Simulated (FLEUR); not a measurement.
## E(M) of CrSe2

How stiff is the moment of CrSe2, and are there other minima?

Calculated with FLEUR MaX-R8.1; LDA (VWN); all-electron FLAPW, Dirac cores, scalar-relativistic bands.

## (1) The starting structure

The structure is trigonal, space group P-3m1 (No. 164). Conventional cell: a = 3.528 Å, b = 3.528 Å, c = 5.773 Å, α = 90.00°, β = 90.00°, γ = 120.00°. Nearest to Cr lie 6 Se at 2.49 Å. Nearest to Se lie 3 Cr at 2.49 Å. Farther neighbours and most contacts between anions are not listed.

Coordinates:

```cif
data_structure
_symmetry_space_group_name_H-M 'P 1'
_symmetry_Int_Tables_number 1
_cell_length_a 3.5281
_cell_length_b 3.5281
_cell_length_c 5.7730
_cell_angle_alpha 90.000
_cell_angle_beta 90.000
_cell_angle_gamma 120.000
_cell_volume 62.23
loop_
_atom_site_label
_atom_site_type_symbol
_atom_site_fract_x
_atom_site_fract_y
_atom_site_fract_z
_atom_site_occupancy
Cr1 Cr 0.00000 0.00000 0.00000 1
Se2 Se 0.66667 0.33333 0.75285 1
Se3 Se 0.33333 0.66667 0.24715 1
```

The cell comes from a database of computed structures and need not be the stable phase.

## (2) Unconstrained state

The free run tells which range of moments is worth scanning.

inpgen writes inp.xml from crystal.txt; cutoffs, mixing, functional, smearing and local orbitals are then set in the file. The k list default-1 (kpts.xml, not shown) is a Γ-centred 8×8×4 mesh; where the ranks do not divide the number of points, some are split in two of half the weight.

inp.xml

```
<?xml version="1.0" encoding="UTF-8" standalone="no"?>
<fleurInput fleurInputVersion="0.39">
   <comment>
      CrSe2
   </comment>
   <calculationSetup>
      <cutoffs Kmax="3.6" Gmax="10.8" GmaxXC="10.8" numbands="0"/>
      <scfLoop itmax="90" minDistance="0.00002" maxIterBroyd="15" imix="Anderson" alpha="0.05" precondParam="0.0" spinf="2.0" sdNocoIR="T"/>
      <coreElectrons ctail="T" frcor="F" kcrel="0" coretail_lmax="0"/>
      <xcFunctional name="vwn" relativisticCorrections="F"/>
      <magnetism jspins="2"/>
      <soc l_soc="F" theta="0.0" phi="0.0" spav="F"/>
      <expertModes spex="0" secvar="F"/>
      <geometryOptimization l_f="F" forcealpha="1.0" forcemix="BFGS" epsdisp="0.00001" epsforce="0.00001"/>
      <ldaU l_linMix="F" mixParam="0.05" spinf="1.0"/>
   </calculationSetup>
   <cell>
      <bzIntegration valenceElectrons="46.0" mode="hist" fermiSmearingEnergy="0.00110248">
         <kPointListSelection listName="default-1"/>
         <xi:include xmlns:xi="http://www.w3.org/2001/XInclude" href="kpts.xml"> </xi:include>
      </bzIntegration>
      <xi:include xmlns:xi="http://www.w3.org/2001/XInclude" href="sym.xml"> </xi:include>
      <bulkLattice scale="1.0">
         <bravaisMatrix>
            <row-1>    6.6670781183330181     0.0000000000188973     0.0000000000000000</row-1>
            <row-2>   -3.3335390591665091     5.7738590194852479     0.0000000000000000</row-2>
            <row-3>    0.0000000000000000     0.0000000000000000    10.9094396806507401</row-3>
         </bravaisMatrix>
      </bulkLattice>
   </cell>
   <atomSpecies>
      <species name="Chromium (3.000" element="Cr" atomicNumber="24">
         <mtSphere radius="2.29" gridPoints="757" logIncrement="0.016"/>
         <atomicCutoffs lmax="8" lnonsphr="6"/>
         <electronConfig flipSpins="F">
            <coreConfig>(1s1/2) (2s1/2) (2p1/2) (2p3/2)</coreConfig>
            <valenceConfig>(3s1/2) (3p1/2) (3p3/2) (4s1/2) (3d3/2) (3d5/2)</valenceConfig>
            <stateOccupation state="(4s1/2)" spinUp="0.5" spinDown="0.5"/>
            <stateOccupation state="(3d3/2)" spinUp="1.0" spinDown="1.0"/>
            <stateOccupation state="(3d5/2)" spinUp="3.0" spinDown="0.0"/>
         </electronConfig>
         <energyParameters s="4" p="4" d="3" f="4"/>
         <lo type="SCLO" l="0" n="3" eDeriv="0"/>
         <lo type="SCLO" l="1" n="3" eDeriv="0"/>
      </species>
      <species name="Selenium (Se)" element="Se" atomicNumber="34">
         <mtSphere radius="2.29" gridPoints="757" logIncrement="0.016"/>
         <atomicCutoffs lmax="8" lnonsphr="6"/>
         <electronConfig flipSpins="F">
            <coreConfig>(1s1/2) (2s1/2) (2p1/2) (2p3/2) (3s1/2) (3p1/2) (3p3/2)</coreConfig>
            <valenceConfig>(4s1/2) (3d3/2) (3d5/2) (4p1/2) (4p3/2)</valenceConfig>
            <stateOccupation state="(4p1/2)" spinUp="0.666667" spinDown="0.666667"/>
            <stateOccupation state="(4p3/2)" spinUp="1.333333" spinDown="1.333333"/>
         </electronConfig>
         <energyParameters s="4" p="4" d="3" f="4"/>
      </species>
   </atomSpecies>
   <atomGroups>
      <atomGroup species="Chromium (3.000">
         <relPos label="                   1">.0000000000 .0000000000 .0000000000</relPos>
         <force calculate="T" relaxXYZ="TTT"/>
      </atomGroup>
      <atomGroup species="Selenium (Se)">
         <relPos label="                   2">-1.000/3.000 1.000/3.000 -.2471489900</relPos>
         <relPos label="                   3">1.000/3.000 -1.000/3.000 .2471489900</relPos>
         <force calculate="T" relaxXYZ="TTT"/>
      </atomGroup>
   </atomGroups>
   <output dos="F" band="F" slice="F">
      <bandDOS minEnergy="-.5*Htr" maxEnergy="0.5*Htr" sigma="0.015" storeEVData="T"/>
      <plotting iplot="0" polar="F">
         <plot TwoD="T" vec1="  1.0  0.0  0.0" vec2="  0.0  1.0  0.0" vec3="  0.0  0.0  1.0" zero="  0.0  0.0  0.0" file="plot"/>
      </plotting>
      <moessbauerParams electricFieldGradient="F" isomerShift="F" coreHyperfine="F" valenceHyperfine="F"/>
   </output>
</fleurInput>
```

crystal.txt

```
CrSe2
&input film=F cartesian=F /
3.52806580358  0.00000000001  0.00000000000
-1.76403290179  3.05539461212  0.00000000000
0.00000000000  0.00000000000  5.77302686280
1.8897261246
1.0 1.0 1.0

3
24 0.00000000000  0.00000000000  0.00000000000 : 3.000
34 0.66666666667  0.33333333333  0.75285101000
34 0.33333333333  0.66666666667  0.24714899000

&kpt div1=8 div2=8 div3=4 gamma=T /
```

On the command line:

```sh
$ OMP_NUM_THREADS=1 inpgen -f crystal.txt > inpgen.log  # inp.xml is then edited as shown
$ OMP_NUM_THREADS=1 mpirun -n 2 fleur_MPI > fleur.log
```

Log:

```text
Welcome to FLEUR        (www.flapw.de)
      MaX-Release 8.1          (www.max-centre.eu)

 ========== k-point set info ==========
 Selected k-point list: default-1
 k-point list type: mesh
 0 x 0 x 0
 Number of k points: 36

 ------------Calculation Setup---------------------------
 Number of MPI-tasks      :            2
 Number of PE/node        :            2
 Number of OMP-threads    :            1
 k-points in parallel     :            2
 pe's per k-point         :            1
 No of k-point loops      :           18
 Eigenvalue solver        :       lapack
 Number of basis functions:          361
 Approximate size of matrices (H+S) per k-point:         0.002 GB
 --------------------------------------------------------
 Iteration:     1   Distance:      23.33392400 me/bohr^3
 Iteration:     2   Distance:      16.20520966 me/bohr^3
 Iteration:     3   Distance:       9.46381969 me/bohr^3
 Iteration:     4   Distance:       6.57269104 me/bohr^3
 Iteration:     5   Distance:       5.59275039 me/bohr^3
 Iteration:     6   Distance:       4.18268270 me/bohr^3
 Iteration:     7   Distance:       4.07975345 me/bohr^3
 Iteration:     8   Distance:       1.37225838 me/bohr^3
 Iteration:     9   Distance:       0.97145715 me/bohr^3
 Iteration:    10   Distance:       0.24949639 me/bohr^3
 Iteration:    11   Distance:       0.13804945 me/bohr^3
 Iteration:    12   Distance:       0.05333824 me/bohr^3
 Iteration:    13   Distance:       0.02611070 me/bohr^3
 Iteration:    14   Distance:       0.01037089 me/bohr^3
 Iteration:    15   Distance:       0.00741452 me/bohr^3
 Iteration:    16   Distance:       0.00668786 me/bohr^3
 Iteration:    17   Distance:       0.00560645 me/bohr^3
 Iteration:    18   Distance:       0.00365794 me/bohr^3
 Iteration:    19   Distance:       0.00081191 me/bohr^3
 Iteration:    20   Distance:       0.00048112 me/bohr^3
 Iteration:    21   Distance:       0.00016649 me/bohr^3
 Iteration:    22   Distance:       0.00004887 me/bohr^3
 Iteration:    23   Distance:       0.00001607 me/bohr^3

 ********************************************************************
 Run finished successfully
 Stop message:
   all done
 ********************************************************************

--- out.xml (last complete iteration) ---
<iteration numberForCurrentRun="   23" overallNumber="   23">
         <energyParameters units="Htr">
            <atomicEP atomType="1" spin="1" branch="4s" branchLowest="-2.41" branchHighest="2.01" value="0.0436322406"/>
            <atomicEP atomType="1" spin="1" branch="4p" branchLowest="-1.35" branchHighest="2.55" value="0.1651730429"/>
            <atomicEP atomType="1" spin="1" branch="3d" branchLowest="-9.99" branchHighest="0.34" value="0.1469880150"/>
            <atomicEP atomType="1" spin="1" branch="4f" branchLowest="-9.99" branchHighest="3.25" value="0.4655749591"/>
            <loAtomicEP atomType="1" spin="1" branch="3s" branchLowest="-24.17" branchHighest="-2.41" value="-2.4328805547"/>
            <loAtomicEP atomType="1" spin="1" branch="3p" branchLowest="-20.30" branchHighest="-1.35" value="-1.3931026758"/>
            <atomicEP atomType="2" spin="1" branch="4s" branchLowest="-7.39" branchHighest="0.32" value="-0.2675568301"/>
            <atomicEP atomType="2" spin="1" branch="4p" branchLowest="-5.18" branchHighest="1.01" value="0.0710799005"/>
            <atomicEP atomType="2" spin="1" branch="3d" branchLowest="-9.99" branchHighest="-1.53" value="-1.5241954783"/>
            <atomicEP atomType="2" spin="1" branch="4f" branchLowest="-9.99" branchHighest="3.14" value="0.5013893866"/>
            <atomicEP atomType="1" spin="2" branch="4s" branchLowest="-2.32" branchHighest="2.09" value="0.0763956087"/>
            <atomicEP atomType="1" spin="2" branch="4p" branchLowest="-1.26" branchHighest="2.63" value="0.1957648008"/>
            <atomicEP atomType="1" spin="2" branch="3d" branchLowest="-9.99" branchHighest="0.44" value="0.2129277223"/>
            <atomicEP atomType="1" spin="2" branch="4f" branchLowest="-9.99" branchHighest="3.33" value="0.4940811688"/>
            <loAtomicEP atomType="1" spin="2" branch="3s" branchLowest="-24.14" branchHighest="-2.32" value="-2.3416324818"/>
            <loAtomicEP atomType="1" spin="2" branch="3p" branchLowest="-20.27" branchHighest="-1.26" value="-1.3041800714"/>
            <atomicEP atomType="2" spin="2" branch="4s" branchLowest="-7.39" branchHighest="0.31" value="-0.2751102670"/>
            <atomicEP atomType="2" spin="2" branch="4p" branchLowest="-5.19" branchHighest="1.00" value="0.0641292450"/>
            <atomicEP atomType="2" spin="2" branch="3d" branchLowest="-9.99" branchHighest="-1.53" value="-1.5256076193"/>
            <atomicEP atomType="2" spin="2" branch="4f" branchLowest="-9.99" branchHighest="3.13" value="0.4954118371"/>
         </energyParameters>
         <bandgap value="0.0534517528" units="eV"/>
         <sumValenceSingleParticleEnergies value="-42.9473129871" units="Htr"/>
         <FermiEnergy value="0.2115219968" units="Htr"/>
         <valenceDensity>
            <mtCharges spin="1">
               <mtCharge atomType="1" total="7.4961642" s="1.1362910" p="3.1271703" d="3.2178674" f="0.0123874"/>
               <mtCharge atomType="2" total="6.9863126" s="0.7857640" p="1.1875693" d="5.0044872" f="0.0064780"/>
            </mtCharges>
            <mtCharges spin="2">
               <mtCharge atomType="1" total="5.0357166" s="1.1092467" p="3.1172506" d="0.7922948" f="0.0140778"/>
               <mtCharge atomType="2" total="7.1743471" s="0.7858115" p="1.3835842" d="5.0014469" f="0.0027050"/>
            </mtCharges>
            <spinDependentCharge spin="1" total="24.0801340" interstitial="2.6113445" mtSpheres="21.4687895"/>
            <spinDependentCharge spin="2" total="21.9198660" interstitial="2.5354553" mtSpheres="19.3844107"/>
            <totalCharge value="46.0000000000"/>
         </valenceDensity>
         <coreStates atomType="     1" atomicNumber=" 24" spin="1" kinEnergy="    479.6130122645" eigValSum="   -300.3251950101" lostElectrons=" 0.000000">
            <state n="1" l="0" j="0.5" energy="-215.2412063396" weight="1.0000000000"/>
            <state n="2" l="0" j="0.5" energy="-24.1739577280" weight="1.0000000000"/>
            <state n="2" l="1" j="0.5" energy="-20.5143499712" weight="1.0000000000"/>
            <state n="2" l="1" j="1.5" energy="-20.1978404856" weight="2.0000000000"/>
         </coreStates>
         <coreStates atomType="     1" atomicNumber=" 24" spin="2" kinEnergy="    479.9916309320" eigValSum="   -300.1966413723" lostElectrons=" 0.000000">
            <state n="1" l="0" j="0.5" energy="-215.2410060816" weight="1.0000000000"/>
            <state n="2" l="0" j="0.5" energy="-24.1354298646" weight="1.0000000000"/>
            <state n="2" l="1" j="0.5" energy="-20.4848670225" weight="1.0000000000"/>
            <state n="2" l="1" j="1.5" energy="-20.1676692018" weight="2.0000000000"/>
         </coreStates>
         <coreStates atomType="     2" atomicNumber=" 34" spin="1" kinEnergy="   1137.6788321509" eigValSum="   -694.1405491804" lostElectrons=" 0.000061">
            <state n="1" l="0" j="0.5" energy="-458.1925634748" weight="1.0000000000"/>
            <state n="2" l="0" j="0.5" energy="-58.5244591204" weight="1.0000000000"/>
            <state n="2" l="1" j="0.5" energy="-52.5117727196" weight="1.0000000000"/>
            <state n="2" l="1" j="1.5" energy="-50.9801842928" weight="2.0000000000"/>
            <state n="3" l="0" j="0.5" energy="-7.3883952695" weight="1.0000000000"/>
            <state n="3" l="1" j="0.5" energy="-5.3318604124" weight="1.0000000000"/>
            <state n="3" l="1" j="1.5" energy="-5.1155647991" weight="2.0000000000"/>
         </coreStates>
         <coreStates atomType="     2" atomicNumber=" 34" spin="2" kinEnergy="   1137.6704997273" eigValSum="   -694.1474229381" lostElectrons=" 0.000061">
            <state n="1" l="0" j="0.5" energy="-458.1932503822" weight="1.0000000000"/>
            <state n="2" l="0" j="0.5" energy="-58.5248774221" weight="1.0000000000"/>
            <state n="2" l="1" j="0.5" energy="-52.5123960200" weight="1.0000000000"/>
            <state n="2" l="1" j="1.5" energy="-50.9807948134" weight="2.0000000000"/>
            <state n="3" l="0" j="0.5" energy="-7.3892779583" weight="1.0000000000"/>
            <state n="3" l="1" j="0.5" energy="-5.3328601696" weight="1.0000000000"/>
            <state n="3" l="1" j="1.5" energy="-5.1165856795" weight="2.0000000000"/>
         </coreStates>
         <allElectronCharges>
            <spinDependentCharge spin="1" total="47.0801340" interstitial="2.6114641" mtSpheres="44.4686699"/>
            <spinDependentCharge spin="2" total="44.9198660" interstitial="2.5355756" mtSpheres="42.3842904"/>
            <totalCharge value="91.9999999849"/>
         </allElectronCharges>
         <magneticMomentsInMTSpheres units="muBohr">
            <globalMagMoment atomType="1" vec="0.00000   0.00000   2.46045"/>
            <localMagMoment atomType="1" vec="0.00000   0.00000   2.46045"/>
            <globalMagMoment atomType="2" vec="0.00000   0.00000  -0.18803"/>
            <localMagMoment atomType="2" vec="0.00000   0.00000  -0.18803"/>
         </magneticMomentsInMTSpheres>
         <moessbauerParams unitsHFF="kG" unitsIS="e/bohr^3" unitsEFG="Htr/bohr^2">
         </moessbauerParams>
         <totalEnergy value="    -5903.0902897580" units="Htr">
            <sumOfEigenvalues value="    -3420.0450936065">
               <coreElectrons value="-3377.0977806194"/>
               <valenceElectrons value="-42.9473129871"/>
            </sumOfEigenvalues>
            <densityCoulombPotentialIntegral value="-9162.1648853664"/>
            <densityEffectivePotentialIntegral value="-9448.8634233573"/>
            <chargeDenXCDenIntegral value="-216.4701815771"/>
            <FockExchangeEnergyValence value="0.0000000000"/>
            <FockExchangeEnergyCore value="0.0000000000"/>
            <atomTypeDependentContributions atomType="1">
               <electronNucleiInteractionDifferentMTs value="1247.4119991506"/>
               <MadelungTerm value="-9.4818397165"/>
            </atomTypeDependentContributions>
            <atomTypeDependentContributions atomType="2">
               <electronNucleiInteractionDifferentMTs value="5843.7464265221"/>
               <MadelungTerm value="-33.7157298594"/>
            </atomTypeDependentContributions>
            <tkbTimesEntropy value="0.0002106624"/>
            <freeEnergy value="-5903.0905004204"/>
            <extrapolationTo0K value="-5903.0903950892"/>
         </totalEnergy>
         <densityConvergence units="me/bohr^3">
            <chargeDensity spin="1" distance="0.0000117738"/>
            <chargeDensity spin="2" distance="0.0000082421"/>
            <overallChargeDensity distance="0.0000124403"/>
            <spinDensity distance="0.0000160733"/>
         </densityConvergence>
      </iteration>
```

Wall time 40 s (2 MPI ranks of Arm Neoverse V1, shared host); peak memory 0.13 GiB; 79 s of CPU time.

Spin moment in the muffin-tin sphere by atom:

| atom | spin moment in the muffin-tin sphere (μB) |
| --- | --- |
| Cr1 | 2.46 |
| Se2 | -0.19 |
| Se3 | -0.19 |

This step gave:

```yaml
free_energy: -160631.2757 eV
program_s_band_gap_on_this_mesh_in_a_metal_only_a_level_spacing: 0.05345 eV
magnetization: 2.160 μB
final_state: ferromagnetic, with opposed induced moments
```

After 23 cycles the largest moment stands at 2.46 μB.

## (3) No spin polarisation

Changes to inp.xml since step 2:

```diff
@@ -10,3 +10,3 @@
       <xcFunctional name="vwn" relativisticCorrections="F"/>
-      <magnetism jspins="2"/>
+      <magnetism jspins="1"/>
       <soc l_soc="F" theta="0.0" phi="0.0" spav="F"/>
@@ -31,3 +31,3 @@
    <atomSpecies>
-      <species name="Chromium (3.000" element="Cr" atomicNumber="24">
+      <species name="Chromium (Cr)" element="Cr" atomicNumber="24">
          <mtSphere radius="2.29" gridPoints="757" logIncrement="0.016"/>
@@ -37,5 +37,5 @@
             <valenceConfig>(3s1/2) (3p1/2) (3p3/2) (4s1/2) (3d3/2) (3d5/2)</valenceConfig>
-            <stateOccupation state="(4s1/2)" spinUp="0.5" spinDown="0.5"/>
-            <stateOccupation state="(3d3/2)" spinUp="1.0" spinDown="1.0"/>
-            <stateOccupation state="(3d5/2)" spinUp="3.0" spinDown="0.0"/>
+            <stateOccupation state="(4s1/2)" spinUp="0.500000" spinDown="0.500000"/>
+            <stateOccupation state="(3d3/2)" spinUp="1.000000" spinDown="1.000000"/>
+            <stateOccupation state="(3d5/2)" spinUp="1.500000" spinDown="1.500000"/>
          </electronConfig>
@@ -58,3 +58,3 @@
    <atomGroups>
-      <atomGroup species="Chromium (3.000">
+      <atomGroup species="Chromium (Cr)">
          <relPos label="                   1">.0000000000 .0000000000 .0000000000</relPos>
```

Changes to crystal.txt since step 2:

```diff
@@ -9,3 +9,3 @@
 3
-24 0.00000000000  0.00000000000  0.00000000000 : 3.000
+24 0.00000000000  0.00000000000  0.00000000000
 34 0.66666666667  0.33333333333  0.75285101000
```

Log:

```text
[banner, memory and clock lines left out]
Welcome to FLEUR        (www.flapw.de)
      MaX-Release 8.1          (www.max-centre.eu)

 ========== k-point set info ==========
 Selected k-point list: default-1
 k-point list type: mesh
 0 x 0 x 0
 Number of k points: 36

 [... set-up left out ...]
 Iteration:     1   Distance:      23.74913767 me/bohr^3
 Iteration:     2   Distance:      16.12409317 me/bohr^3
 Iteration:     3   Distance:      10.76001465 me/bohr^3
 Iteration:     4   Distance:       5.98588941 me/bohr^3
 Iteration:     5   Distance:       2.76114819 me/bohr^3
 Iteration:     6   Distance:       2.98935075 me/bohr^3
 Iteration:     7   Distance:       4.84155539 me/bohr^3
 Iteration:     8   Distance:       1.42538870 me/bohr^3
[... lines left out ...]
 Iteration:    17   Distance:       0.00114941 me/bohr^3
 Iteration:    18   Distance:       0.00069730 me/bohr^3
 Iteration:    19   Distance:       0.00025224 me/bohr^3
 Iteration:    20   Distance:       0.00006692 me/bohr^3
 Iteration:    21   Distance:       0.00003269 me/bohr^3
 Iteration:    22   Distance:       0.00001395 me/bohr^3

 ********************************************************************
 Run finished successfully
 Stop message:
   all done
 ********************************************************************

--- out.xml (last complete iteration) ---
<iteration numberForCurrentRun="   22" overallNumber="   22">
         [... left out ...]
         <bandgap value="0.0490624565" units="eV"/>
         <sumValenceSingleParticleEnergies value="-43.0632230278" units="Htr"/>
         <FermiEnergy value="0.2213078411" units="Htr"/>
         [... left out ...]
         <totalEnergy value="    -5903.0676329124" units="Htr">
            <sumOfEigenvalues value="    -3420.4505709814">
               <coreElectrons value="-3377.3873479537"/>
               <valenceElectrons value="-43.0632230278"/>
            </sumOfEigenvalues>
         [... left out ...]
            <freeEnergy value="-5903.0681274938"/>
            <extrapolationTo0K value="-5903.0678802031"/>
         </totalEnergy>
         <densityConvergence units="me/bohr^3">
            <chargeDensity spin="1" distance="0.0000139532"/>
         </densityConvergence>
      </iteration>
```

Elapsed: 20 s, on 2 MPI ranks; peak memory 0.1 GiB.

This step gave:

| Item | Value |
| --- | --- |
| free energy | -160630.6669 eV |
| program's band gap on this mesh (in a metal only a level spacing) | 0.04906 eV |
| final state | non-magnetic (no spin polarisation) |

Its energy lies +608.8 meV a cell from the free run's.

(Continued in part 2 of 2.)

[Logs and program files are shortened in this print: banners, set-up blocks, solver, clock and traceback lines can be left out without a mark of their own.]

[Logs are printed without paths, hosts, clocks, repeated set-up lines and the standing remarks that a program may print on its own settings, such as how far it seeks lower states.]

[Hosts, paths, dates, database ids (printed as entryN), source tags and the programs' standing remarks are cut or masked in the printed files.]

[Where a cell is said to come from a database of computed structures, the database is the Materials Project.]
